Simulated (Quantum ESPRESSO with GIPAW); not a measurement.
## Solid-state NMR of Zn2P2O7 by GIPAW

Aim: the magnetic shielding of every site in Zn2P2O7.

Program: Quantum ESPRESSO with GIPAW 8.0dev (patched build). Level of theory: DFT, PBEsol, plane-wave PAW (pslibrary 1.0.0 recipes), scalar-relativistic, GIPAW; a patched development version of the program. Results are calculated unless marked as measured.

**1. The structure**

It takes space group C2/m (No. 12, monoclinic). Conventional cell: a = 6.653 Å, b = 8.389 Å, c = 4.558 Å, α = 90.00°, β = 104.75°, γ = 90.00°. Nearest to Zn lie 6 O at 2.04 to 2.35 Å. Nearest to P lie 4 O at 1.54 to 1.59 Å. Nearest to O lie 1 P at 1.55 Å and 2 Zn at 2.08 Å. O has 2 P at 1.59 Å nearest. Nearest to O lie 1 P at 1.54 Å and 2 Zn at 2.04 to 2.35 Å. Farther neighbours and most contacts between anions are not listed.

As a file:

```cif
data_structure
_symmetry_space_group_name_H-M 'P 1'
_symmetry_Int_Tables_number 1
_cell_length_a 5.3532
_cell_length_b 5.3532
_cell_length_c 4.5585
_cell_angle_alpha 99.100
_cell_angle_beta 99.100
_cell_angle_gamma 103.168
_cell_volume 123.01
loop_
_atom_site_label
_atom_site_type_symbol
_atom_site_fract_x
_atom_site_fract_y
_atom_site_fract_z
_atom_site_occupancy
Zn1 Zn 0.68998 0.31002 0.50000 1
Zn2 Zn 0.31002 0.68998 0.50000 1
P3 P 0.21465 0.21465 0.90657 1
P4 P 0.78535 0.78535 0.09343 1
O5 O 0.61820 0.61820 0.78699 1
O6 O 0.00000 0.00000 0.00000 1
O7 O 0.38180 0.38180 0.21301 1
O8 O 0.93203 0.62681 0.27855 1
O9 O 0.37319 0.06797 0.72145 1
O10 O 0.06797 0.37319 0.72145 1
O11 O 0.62681 0.93203 0.27855 1
```

The cell is a computed entry of the Materials Project; it need not be the form that is stable at ambient conditions.

This structure had its atoms relaxed beforehand (DFT, PBEsol, plane-wave PAW (pslibrary 1.0.0 recipes), Quantum ESPRESSO with GIPAW), starting from the database entry, since shieldings follow bond lengths closely.

**2. Self-consistent run**

The shielding is a linear response of the occupied states, which this run provides. It is converged far beyond what an energy needs, since the response uses the wavefunctions themselves. No empty states are asked for: the response is solved without them. The mesh has a spacing of 0.36 Å⁻¹ at most. The PAW files were made with ld1.x from the pslibrary 1.0.0 recipes, with GIPAW reconstruction switched on.

Contents of scf.in:

```
&control
  calculation = 'scf'
  prefix = 'x'
  outdir = './tmp/'
  pseudo_dir = './'
/
&system
  ibrav = 0
  nat = 11
  ntyp = 3
  ecutwfc = 55
  ecutrho = 330
  nbnd = 38
/
&electrons
  conv_thr = 1.0d-10
  mixing_beta = 0.7
  electron_maxstep = 100
/
ATOMIC_SPECIES
  Zn 65.380 Zn.pbesol-dn-kjpaw_psl.1.0.0-gipaw.UPF
  P 30.974 P.pbesol-n-kjpaw_psl.1.0.0-gipaw.UPF
  O 15.999 O.pbesol-n-kjpaw_psl.1.0.0-gipaw.UPF
CELL_PARAMETERS angstrom
  3.32626500 -4.19431500 0.00000000
  3.32626500 4.19431500 0.00000000
  -1.16028900 0.00000000 4.40835100
ATOMIC_POSITIONS crystal
  Zn 0.68997552 0.31002448 0.50000000
  Zn 0.31002448 0.68997552 0.50000000
  P 0.21464658 0.21464658 0.90656864
  P 0.78535342 0.78535342 0.09343136
  O 0.61819893 0.61819893 0.78698717
  O 0.00000000 0.00000000 0.00000000
  O 0.38180107 0.38180107 0.21301283
  O 0.93202603 0.62680762 0.27854809
  O 0.37319238 0.06797397 0.72145191
  O 0.06797397 0.37319238 0.72145191
  O 0.62680762 0.93202603 0.27854809
K_POINTS automatic
  4 4 4 0 0 0
```

The run is started by

```bash
> mpirun -np 4 pw.x -nk 4 -in scf.in > scf.out
```

Output:

```text
using ibrav=0 with symmetry is DISCOURAGED, use correct ibrav instead

     bravais-lattice index     =            0
     lattice parameter (alat)  =      10.1160  a.u.
     unit-cell volume          =     830.0813 (a.u.)^3
     number of atoms/cell      =           11
     number of atomic types    =            3
     number of electrons       =        76.00
     number of Kohn-Sham states=           38
     kinetic-energy cutoff     =      55.0000  Ry
     charge density cutoff     =     330.0000  Ry
     scf convergence threshold =      1.0E-10
     mixing beta               =       0.7000
     number of iterations used =            8  plain     mixing
     Exchange-correlation= SLA-PW-PSX-PSC
                           (   1   4  10   8   0   0   0)
[...]
Zn               12.00    65.38000     Zn( 1.00)
     P                 5.00    30.97400     P ( 1.00)
     O                 6.00    15.99900     O ( 1.00)

      4 Sym. Ops., with inversion, found
[...]
number of k points=    24
[...]
Dense  grid:    84053 G-vectors     FFT dimensions: (  60,  60,  50)

     Smooth grid:    45771 G-vectors     FFT dimensions: (  48,  48,  45)

     Check: negative core charge=   -0.000003

     Initial potential from superposition of free atoms

     starting charge      75.9927, renormalised to      76.0000
     Starting wfcs are   54 randomized atomic wfcs

     Self-consistent Calculation

     iteration #  1     ecut=    55.00 Ry     beta= 0.70
     Davidson diagonalization with overlap
     ethr =  1.00E-02,  avg # of iterations =  2.0

     total energy              =    -877.11989520 Ry
     estimated scf accuracy    <       2.88718903 Ry

     iteration #  2     ecut=    55.00 Ry     beta= 0.70
     Davidson diagonalization with overlap
     ethr =  3.80E-03,  avg # of iterations =  6.5

     total energy              =    -879.01475363 Ry
     estimated scf accuracy    <       1.76837862 Ry

     iteration #  3     ecut=    55.00 Ry     beta= 0.70
     Davidson diagonalization with overlap
     ethr =  2.33E-03,  avg # of iterations =  2.0

     total energy              =    -878.91871033 Ry
     estimated scf accuracy    <       0.42711339 Ry

[...]
total energy              =    -879.27628902 Ry
[...]
iteration # 29     ecut=    55.00 Ry     beta= 0.70
     Davidson diagonalization with overlap
     ethr =  4.10E-13,  avg # of iterations =  5.9

     total energy              =    -879.27628902 Ry
     estimated scf accuracy    <          3.3E-10 Ry

     iteration # 30     ecut=    55.00 Ry     beta= 0.70
     Davidson diagonalization with overlap
     ethr =  4.10E-13,  avg # of iterations =  4.3

     End of self-consistent calculation
     [one-electron energies left out]

!    total energy              =    -879.27628902 Ry
     total all-electron energy =     -9595.493505 Ry
     estimated scf accuracy    <          7.2E-11 Ry

     The total energy is the sum of the following terms:
     one-electron contribution =    -230.45550910 Ry
     hartree contribution      =     180.66529170 Ry
     xc contribution           =    -154.59073886 Ry
     ewald contribution        =    -343.00533891 Ry
     one-center paw contrib.   =    -331.88999385 Ry

     convergence has been achieved in  30 iterations
[...]
JOB DONE.
```

Run time: 2.4 min. Hardware: 4 MPI ranks of Arm Neoverse V2, shared host; peak memory 0.8 GiB; 9.8 min of CPU time.

It converged in 30 cycles to an estimated accuracy of 7e-11 Ry, on 24 irreducible k-points.

**3. GIPAW: job nmr**

The job finds the current that a weak uniform field induces (applied as a long wave, q_gipaw) and the field that this current makes at each nucleus. On atoms with p or d valence electrons much of the paramagnetic part arises close to the nucleus, where the PAW partial waves rebuild the true states. pawproj makes the reconstruction use the PAW data sets' own projectors.

Contents of nmr.in:

```
&inputgipaw
  job = 'nmr'
  prefix = 'x'
  tmp_dir = './tmp/'
  restart_mode = 'from_scratch'
  verbosity = 'low'
  q_gipaw = 0.01
  spline_ps = .true.
  conv_threshold = 1.0d-11
  use_nmr_macroscopic_shape = .false.
  pawproj(1) = .true.
  pawproj(2) = .true.
  pawproj(3) = .true.
/
```

The run is started by

```bash
> mpirun -np 4 gipaw.x -in nmr.in > nmr.out
```

Output:

```text
[banner, memory and clock lines left out]
[a note of our patched build left out]

     Parallelizing q-star over 1 images

     IMPORTANT: XC functional enforced from input :
     Exchange-correlation= PBESOL
                           (   1   4  10   8   0   0   0)
     Any further DFT definition will be discarded
     Please, verify this is what you really want

     Check: negative core charge=   -0.000003
[...]
alpha_pv=     42.8687 eV

     spline_ps is .false., expect some extrapolation errors

     q-space interpolation up to    66.00 Rydberg

     GIPAW job: nmr
     NMR macroscopic correction: no
[...]
Computing the magnetic susceptibility     isolve=0    ethr=  0.1000E-10
     Starting from scratch
     k-point #    1 of    24      pool #  1    cpu time:       1.3
[...]
End of magnetic susceptibility calculation

     f-sum rule (1st term):
           -60.5253          0.0000         -0.0184
            -0.0000        -60.5351          0.0000
            -0.0185         -0.0000        -60.5127

     f-sum rule (2nd term):
            -1.3286          0.0000          0.0191
             0.0000         -1.3184         -0.0000
             0.0192          0.0000         -1.3432

     f-sum rule (should be   -61.8503):
           -61.8539          0.0000          0.0007
            -0.0000        -61.8535          0.0000
             0.0007         -0.0000        -61.8559

[... susceptibilities left out ...]
     Contributions to the NMR chemical shifts: -------------------------------

     Macroscopic shape contribution in ppm:                    0.00
             0.0000          0.0000          0.0000
             0.0000          0.0000          0.0000
             0.0000          0.0000          0.0000

     Core contribution in ppm:

     Atom  1  Zn  pos: (  0.512991 -0.297700  0.411752)  core sigma:        2274.59
     Atom  2  Zn  pos: (  0.512991  0.297700  0.411752)  core sigma:        2274.59
     Atom  3  P   pos: (  0.070250  0.000000  0.746563)  core sigma:         907.87
     Atom  4  P   pos: (  0.955731  0.000000  0.076941)  core sigma:         907.87
     Atom  5  O   pos: (  0.597676 -0.000000  0.648087)  core sigma:         270.50
     Atom  6  O   pos: (  0.000000  0.000000  0.000000)  core sigma:         270.50
     Atom  7  O   pos: (  0.428305  0.000000  0.175417)  core sigma:         270.50
     Atom  8  O   pos: (  0.908230 -0.239145  0.229386)  core sigma:         270.50
     Atom  9  O   pos: (  0.117752 -0.239145  0.594119)  core sigma:         270.50
     Atom 10  O   pos: (  0.117752  0.239145  0.594119)  core sigma:         270.50
     Atom 11  O   pos: (  0.908230  0.239145  0.229386)  core sigma:         270.50

     Bare contribution in ppm:

     Atom  1  Zn  pos: (  0.512991 -0.297700  0.411752)  bare sigma:          37.61
[...]
Atom  2  Zn  pos: (  0.512991  0.297700  0.411752)  bare sigma:          37.61
[...]
Atom  3  P   pos: (  0.070250  0.000000  0.746563)  bare sigma:         -42.14
[...]
Atom  4  P   pos: (  0.955731  0.000000  0.076941)  bare sigma:         -42.14
[...]
Atom  5  O   pos: (  0.597676 -0.000000  0.648087)  bare sigma:          35.97
[...]
Atom  6  O   pos: (  0.000000  0.000000  0.000000)  bare sigma:          35.00
[...]
Atom  7  O   pos: (  0.428305  0.000000  0.175417)  bare sigma:          35.97
[...]
Atom  8  O   pos: (  0.908230 -0.239145  0.229386)  bare sigma:          37.62
[...]
Atom  9  O   pos: (  0.117752 -0.239145  0.594119)  bare sigma:          37.62
[...]
Atom 10  O   pos: (  0.117752  0.239145  0.594119)  bare sigma:          37.62
[...]
Atom 11  O   pos: (  0.908230  0.239145  0.229386)  bare sigma:          37.62
[...]
Diamagnetic contribution in ppm:

     Atom  1  Zn  pos: (  0.512991 -0.297700  0.411752)  dia sigma:         215.43
[...]
Atom  2  Zn  pos: (  0.512991  0.297700  0.411752)  dia sigma:         215.43
[...]
Atom  3  P   pos: (  0.070250  0.000000  0.746563)  dia sigma:          -2.03
[...]
Atom  4  P   pos: (  0.955731  0.000000  0.076941)  dia sigma:          -2.03
[...]
Atom  5  O   pos: (  0.597676 -0.000000  0.648087)  dia sigma:          17.83
[...]
Atom  6  O   pos: (  0.000000  0.000000  0.000000)  dia sigma:          18.80
[...]
Atom  7  O   pos: (  0.428305  0.000000  0.175417)  dia sigma:          17.83
[...]
Atom  8  O   pos: (  0.908230 -0.239145  0.229386)  dia sigma:          17.71
[...]
Atom  9  O   pos: (  0.117752 -0.239145  0.594119)  dia sigma:          17.71
[...]
Atom 10  O   pos: (  0.117752  0.239145  0.594119)  dia sigma:          17.71
[...]
Atom 11  O   pos: (  0.908230  0.239145  0.229386)  dia sigma:          17.71
[...]
Paramagnetic contribution in ppm:

     Atom  1  Zn  pos: (  0.512991 -0.297700  0.411752)  para sigma:         960.16
[...]
Atom  2  Zn  pos: (  0.512991  0.297700  0.411752)  para sigma:         960.16
[...]
Atom  3  P   pos: (  0.070250  0.000000  0.746563)  para sigma:        -593.02
[...]
Atom  4  P   pos: (  0.955731  0.000000  0.076941)  para sigma:        -593.02
[...]
Atom  5  O   pos: (  0.597676 -0.000000  0.648087)  para sigma:          24.90
[...]
Atom  6  O   pos: (  0.000000  0.000000  0.000000)  para sigma:          20.58
[...]
Atom  7  O   pos: (  0.428305  0.000000  0.175417)  para sigma:          24.90
[...]
Atom  8  O   pos: (  0.908230 -0.239145  0.229386)  para sigma:          29.34
[...]
Atom  9  O   pos: (  0.117752 -0.239145  0.594119)  para sigma:          29.34
[...]
Atom 10  O   pos: (  0.117752  0.239145  0.594119)  para sigma:          29.34
[...]
Atom 11  O   pos: (  0.908230  0.239145  0.229386)  para sigma:          29.34
[...]
Paramagnetic US occ-occ contribution in ppm:

     Atom  1  Zn  pos: (  0.512991 -0.297700  0.411752)  para_oo sigma:          -2.49
[...]
Atom  2  Zn  pos: (  0.512991  0.297700  0.411752)  para_oo sigma:          -2.49
[...]
Atom  3  P   pos: (  0.070250  0.000000  0.746563)  para_oo sigma:          -4.75
[...]
Atom  4  P   pos: (  0.955731  0.000000  0.076941)  para_oo sigma:          -4.75
[...]
Atom  5  O   pos: (  0.597676 -0.000000  0.648087)  para_oo sigma:          -3.74
[...]
Atom  6  O   pos: (  0.000000  0.000000  0.000000)  para_oo sigma:          -3.72
[...]
Atom  7  O   pos: (  0.428305  0.000000  0.175417)  para_oo sigma:          -3.74
[...]
Atom  8  O   pos: (  0.908230 -0.239145  0.229386)  para_oo sigma:          -3.79
[...]
Atom  9  O   pos: (  0.117752 -0.239145  0.594119)  para_oo sigma:          -3.79
[...]
Atom 10  O   pos: (  0.117752  0.239145  0.594119)  para_oo sigma:          -3.79
[...]
Atom 11  O   pos: (  0.908230  0.239145  0.229386)  para_oo sigma:          -3.79
[...]
Paramagnetic US L_R Q_R contribution in ppm:

     Atom  1  Zn  pos: (  0.512991 -0.297700  0.411752)  para_lq sigma:       -1721.22
[...]
Atom  2  Zn  pos: (  0.512991  0.297700  0.411752)  para_lq sigma:       -1721.22
[...]
Atom  3  P   pos: (  0.070250  0.000000  0.746563)  para_lq sigma:          26.45
[...]
Atom  4  P   pos: (  0.955731  0.000000  0.076941)  para_lq sigma:          26.45
[...]
Atom  5  O   pos: (  0.597676 -0.000000  0.648087)  para_lq sigma:        -209.50
[...]
Atom  6  O   pos: (  0.000000  0.000000  0.000000)  para_lq sigma:        -205.91
[...]
Atom  7  O   pos: (  0.428305  0.000000  0.175417)  para_lq sigma:        -209.50
[...]
Atom  8  O   pos: (  0.908230 -0.239145  0.229386)  para_lq sigma:        -210.57
[...]
Atom  9  O   pos: (  0.117752 -0.239145  0.594119)  para_lq sigma:        -210.57
[...]
Atom 10  O   pos: (  0.117752  0.239145  0.594119)  para_lq sigma:        -210.57
[...]
Atom 11  O   pos: (  0.908230  0.239145  0.229386)  para_lq sigma:        -210.57
[...]
Total NMR chemical shifts in ppm: ---------------------------------------
     (adopting the Simpson convention for anisotropy and asymmetry)-----------

     Atom  1  Zn  pos: (  0.512991 -0.297700  0.411752)  Total sigma:        1764.07
          1730.0886         -0.0000         81.8335
            -0.0000       1822.9004         -0.0000
            88.5852         -0.0000       1739.2209

     Zn      1    anisotropy:   -172.12    eta:    0.0254
[...]
Atom  2  Zn  pos: (  0.512991  0.297700  0.411752)  Total sigma:        1764.07
[... its tensor is left out ...]
     Atom  3  P   pos: (  0.070250  0.000000  0.746563)  Total sigma:         292.37
           212.5181          0.0000         25.8002
             0.0000        342.3725          0.0000
            18.5522          0.0000        322.2122

     P       3    anisotropy:   -126.24    eta:    0.1883
[...]
Atom  4  P   pos: (  0.955731  0.000000  0.076941)  Total sigma:         292.37
[... its tensor is left out ...]
     Atom  5  O   pos: (  0.597676 -0.000000  0.648087)  Total sigma:         135.96
           140.6002          0.0000         29.9789
             0.0000        101.6772          0.0000
            21.0675          0.0000        165.6022

     O       5    anisotropy:     68.34    eta:    0.5049
[...]
Atom  6  O   pos: (  0.000000  0.000000  0.000000)  Total sigma:         135.25
           203.8958         -0.0000        -29.5179
            -0.0000         98.8939          0.0000
           -25.0289          0.0000        102.9586

     O       6    anisotropy:    113.32    eta:    0.0375
[...]
Atom  7  O   pos: (  0.428305  0.000000  0.175417)  Total sigma:         135.96
[... its tensor is left out ...]
     Atom  8  O   pos: (  0.908230 -0.239145  0.229386)  Total sigma:         140.81
           125.7063         16.2805        -10.7186
             8.4860        173.0779        -46.5489
            -9.0793        -39.2735        123.6499

     O       8    anisotropy:     90.50    eta:    0.3988
[...]
Atom  9  O   pos: (  0.117752 -0.239145  0.594119)  Total sigma:         140.81
[... its tensor is left out ...]
     Atom 10  O   pos: (  0.117752  0.239145  0.594119)  Total sigma:         140.81
[... its tensor is left out ...]
     Atom 11  O   pos: (  0.908230  0.239145  0.229386)  Total sigma:         140.81
[... its tensor is left out ...]
```

Elapsed: 18 min, on 4 MPI ranks; peak memory 0.46 GiB; 70 min of CPU time.

The f-sum rule is met to 0.0056 of 61.9 (0.009 %). Converged shieldings require that this miss be small, but a small miss does not prove them.

From the symmetric part of each tensor, with principal values σ11 ≤ σ22 ≤ σ33: σ_iso is their mean, the span is σ33 − σ11 and the skew 3(σ_iso − σ22)/span. (gipaw.x prints an anisotropy in another convention.)

| site | atom no. | atoms in cell | σ_iso (ppm) | span (ppm) | skew |
| --- | --- | --- | --- | --- | --- |
| Zn | 1 | 2 | 1764 | 174 | -0.97 |
| P | 3 | 2 | 292.4 | 134.2 | -0.76 |
| O(1) | 5 | 2 | 136.0 | 79.8 | 0.42 |
| O(2) | 6 | 1 | 135.2 | 114.7 | 0.95 |
| O(3) | 8 | 4 | 140.8 | 102.5 | 0.53 |

The macroscopic shape term is switched off. For a spherical sample the valence susceptibility of this run would add about 9 ppm to every site, a rough estimate, since the susceptibility converges slowly and lacks part of the PAW terms. Differences within the crystal don't depend on it, but shieldings of different compounds can't be compared to better than a few ppm without it.

In this run the largest span is that of Zn (site symmetry 2), with principal values 1649, 1820 and 1823 ppm. On O(1) the most shielded direction lies along its short bond to P. On O(3) the most shielded direction lies 3° off its short bond to P: a field along the bond can't mix the bonding orbital with those across it, so the paramagnetic term is smallest there.

How the isotropic values are made up (ppm). The core part is that of the free atom's core; bare is the current of the smooth valence states; the last two are what the PAW spheres add to the diamagnetic and the paramagnetic current:

```csv
site,core,bare,"reconstruction, dia","reconstruction, para"
Zn,2274.6,37.6,215.4,-763.6
P,907.9,-42.1,-2.0,-571.3
O(1),270.5,36.0,17.8,-188.3
O(2),270.5,35.0,18.8,-189.1
O(3),270.5,37.6,17.7,-185.0
```

17O and 67Zn also have a quadrupolar coupling here. It is not given: on PAW files the efg job of this gipaw.x leaves out the augmentation charge of neighbouring atoms and can miss by tens of per cent.

**4. From shieldings to shifts**

A shielding is counted from the bare nucleus and a shift from a reference compound, with the opposite sign. A fitted line does better than one reference, as its slope takes up part of the functional's error.

Reference lines, from the same functional and files: 31P: δ = (270.1 − σ) / 1.143, zero at H3PO4 85%, fitted to 5 measured values, from AlPO4, BPO4, CsH2PO4, Li3PO4 and NH4H2PO4, with a scatter of 0.84 ppm r.m.s., on σ without the shape term. Kinds of site that fitted badly were split off after the misses were seen, so the scatter is that of the points kept.

Covalently bonded atoms count as neighbours within 1.18 times the sum of their radii. Otherwise a cation's neighbours lie within 1.2 times its shortest bond (1.3 for large cations, each anion's radius taken off where they differ), and an anion's are the cations that count it.

| site | atom no. | atoms in cell | surroundings | bonds (Å) | δ_iso (ppm) |
| --- | --- | --- | --- | --- | --- |
| Zn | 1 | 2 | ZnO6 | 2.04 to 2.35 | - |
| P | 3 | 2 | PO4, Q1 | 1.54 to 1.59 | -19.5 |
| O(1) | 5 | 2 | non-bridging on P; 3 neighbours | 1.55 to 2.08 | - |
| O(2) | 6 | 1 | bridging P-O-P, 180° | 1.591 | - |
| O(3) | 8 | 4 | non-bridging on P; 3 neighbours | 1.54 to 2.35 | - |

By surroundings the O shieldings are bridging P-O-P: 135.2; non-bridging on P: 136.0 to 140.8 ppm.

Simulated spectrum: 31P MAS at 8 kHz, 9.4 T (162.2 MHz), lines broadened by 1.2 ppm; rigid lattice, with dipolar and J couplings left out. Lines over 1.5 % of the strongest (ppm: area): 79.2: 0.05, 29.8: 0.13, -19.5: 1.00, -68.8: 0.20. Spinning sidebands lie 49.3 ppm apart.

**5. Other settings and structures**

Each row names what was changed: non-relativistic files show the scalar-relativistic share.

Changes of σ_iso (ppm) against the run above (PBEsol, cutoffs 55 and 330 Ry, mesh 4×4×4, 80 min). Times are CPU times of pw.x and gipaw.x together, on 4 MPI ranks of Arm Neoverse V2, shared host; on a shared host they are rough.

```csv
run,CPU time,f-sum miss,Zn,P,O(1),O(2),O(3)
non-relativistic files,79 min,0.0052,-4.1,+2.0,+4.3,+1.3,+4.0
```

**6. Results**

| Quantity | Value |
| --- | --- |
| 31P shift | -19.5 ppm |
| 17O shielding without shape term | 135.2, 136.0, 140.8 ppm |
| 67Zn shielding without shape term | 1764 ppm |

**Reading.** 31P has one site (PO4, Q1), with isotropic shift -19.5 ppm. A finer mesh and a higher cutoff were not carried through on these files. This build of gipaw.x prints that it is not audited and that its numbers are no references by themselves. It also reports spline_ps as false although the input sets it; why was not traced.

[Banner, clock, file and message-heading lines were taken out of the pw.x and gipaw.x logs.]

[Logs are printed without paths, hosts, clocks, repeated set-up lines and the standing remarks that a program may print on its own settings, such as how far it seeks lower states.]

[Hosts, paths, dates, database ids (printed as entryN), source tags and the programs' standing remarks are cut or masked in the printed files.]

[Where no reference line passes its bar on scatter, no shift is given, so a measured shift of this compound may stand uncompared.]
